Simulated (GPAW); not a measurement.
Records of electronic-structure calculations.

**Core-hole calculation of the F K edge in LiPF6 (R-3)**

It takes space group R-3 (No. 148, trigonal). Conventional cell: a = 4.803 Å, b = 4.803 Å, c = 12.461 Å, α = 90.00°, β = 90.00°, γ = 120.00°. Nearest to P lie 6 F at 1.62 Å. F has 1 P at 1.62 Å and 1 Li at 1.99 Å nearest. Li has 6 F at 1.99 Å nearest. Farther neighbours and most contacts between anions are not listed.

```xyz
8
Lattice="2.4013 1.3864 4.1538 -2.4013 1.3864 4.1538 0.0000 -2.7727 4.1538" Properties=species:S:1:pos:R:3 pbc="T T T"
P     0.0000    0.0000    0.0000
F     0.5022   -1.5523    5.0858
F     1.0933    1.2111    5.0858
F    -1.5955    0.3412    5.0858
F    -1.0933   -1.2111    7.3755
F     1.5955   -0.3412    7.3755
F    -0.5022    1.5523    7.3755
Li    0.0000    0.0000    6.2307
```

| Quantity | Value |
| --- | --- |
| method | X-ray absorption from dipole matrix elements to empty bands, plane-wave PAW LDA (and 1 further level or step) |
| program | GPAW 26.7.0 |
| settings of one run | absorber element F, edge K, core hole FCH, cutoff 500 eV, 5×5×5 k-mesh, smearing width 0.02 eV, charge keyword 0 e, hole distance 4.803 Å, k mesh spectrum 6×6×6, empty bands 53, core width tabulated 0.2089 eV |
| cost | 6 runs, 3.4 min in all on 4 MPI ranks of Intel Xeon 6975P-C (Granite Rapids), shared host (the runs of this entry) |
| notes | The holes are only 4.8 Å apart, so the shape is probably not converged with cell size; no larger cell was run here. The mesh is coarse (0.30 Å⁻¹ between points), so small maxima may be mesh ripples. The structure is a computed Materials Project entry and may be a hypothetical form. |
| absorber and edge | F K, atom 2 of the ground-state input (counted from 1) |
| surroundings | 1 P at 1.62 Å and 1 Li at 1.99 Å (bent, 147°, site symmetry 1) |
| highest intensity below 16 eV | 0.9 eV above the zero, height 3.14 |
| photon energy of the zero, with the added terms | 682.4 eV (raw 692.3 eV; LDA puts this hole about 5 eV below PBE, itself good to a few eV) |

The F K edge of atom 2, with 1 P at 1.62 Å and 1 Li at 1.99 Å (bent, 147°, site symmetry 1), has its highest intensity of the first 16 eV at 0.9 eV above the zero, near 683 eV in photon energy (LDA puts this hole about 5 eV below PBE, itself good to a few eV), 3.1 times the mean level of the first 20 eV (Gaussian full width 0.9 eV up to 4 eV, rising linearly to 3.5 eV at 25 eV). With each curve scaled to its own mean, the area from −2 to 6 eV with the hole is 7.0 against 4.9, and the centre of weight from −1 to 20 eV moves by -1.0 eV: the hole pulls the absorber's empty states down.

[Logs are printed without paths, hosts, clocks, repeated set-up lines and the standing remarks that a program may print on its own settings, such as how far it seeks lower states.]

[Hosts, paths, dates, database ids (printed as entryN), source tags and the programs' standing remarks are cut or masked in the printed files.]

[Lists of maxima count a maximum above −3 eV only where it reaches 4 % of the highest in the window and stands out from its surroundings by 2 % of it (1.5 % where it reaches 55 %); shoulders and weaker maxima are passed over, and of the rest the first, up to two pre-edge ones and the few strongest are named.]
